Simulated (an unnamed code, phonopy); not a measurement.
## Be2C: free energy at 300 K against volume, fitted and tested on a withheld row

The database entry behind the starting cell differs from later determinations by our own check (0.1 to 0.3 % short, probably kX units), so it need not match the best structure at ambient conditions.

System: Be2C, 2 Be and 1 C in the cell, space group Fm-3m. From the study “Grüneisen parameters and expansion of Be2C (Fm-3m)”.

Method: DFT PBE, scalar-relativistic, plane waves, PAW (unnamed code). Settings shared by all rows: cutoff 420 eV.

Results; the value marked ? is withheld:

```tsv
volume (Å³/atom)	free energy at 300 K (meV/atom)
6.5554	10.31
6.6567	4.79
6.7581	1.31
6.8595	-0.19
6.9609	?
7.096	3.18
```

Q: Fit the rows given and predict the free energy at 300 K at volume = 6.9609 Å³/atom.

**Law.** Energy against volume follows the Birch–Murnaghan form, which is a polynomial in the Eulerian strain: second order (which fixes B′ at 4), a parabola in t = (V/6.8595)^(−2/3) − 1. In symbols, E = c0 + c1 t + c2 t², with free energy at 300 K in meV/atom.

**Fit.** Least squares on 5 rows gives c0 = -0.18013, c1 = 57.2061 and c2 = 9283.9.

```tsv
volume (Å³/atom)	t	computed	fit	computed − fit
6.5554	0.030692	10.31	10.321	-0.011
6.6567	0.020209	4.79	4.767	0.023
6.7581	0.009978	1.31	1.315	-0.005
6.8595	0	-0.19	-0.180	-0.010
7.096	-0.022344	3.18	3.177	0.003
```

The slope vanishes at t = -0.003081, so the minimum lies at V = 6.8595 × (1 + t)^(−3/2) = 6.891 Å³/atom. There B = V d²E/dV² = (4/9)(1 + t)² (d²E/dt²) / V = 191 GPa.

**Prediction.** At volume = 6.9609 Å³/atom, t = -0.0097351, so the law predicts 0.143 meV/atom. The computed value is 0.14 meV/atom, within one unit of its last digit of the prediction. The row lies between fitted rows, so this is an interpolation. The miss is of the size of the rounding of the printed values.

Measured cost of this study's runs, whether or not they are used above (unnamed code, PBE, Be2C, 3 atoms, cutoff 420 eV), all on 4 threads of Arm Neoverse V1, shared host:

| run | k-mesh | q-mesh | runs | wall time |
| --- | --- | --- | --- | --- |
| SCF | 8×8×8 | – | 1 | 0.27 s |
| cell relaxation | 12×12×12 | – | 2 | 0.82 to 1.4 s each |
| DFPT phonons | 12×12×12 | 4×4×4 | 6 | 60 to 62 s each |
| SCF | 12×12×12 | – | 5 | 0.4 to 0.94 s each |

[Logs are printed without paths, hosts, clocks, repeated set-up lines and the standing remarks that a program may print on its own settings, such as how far it seeks lower states.]

[Hosts, paths, dates, database ids (printed as entryN), source tags and the programs' standing remarks are cut or masked in the printed files.]

[A step with changed settings may run another functional than the one named; its input shows which.]
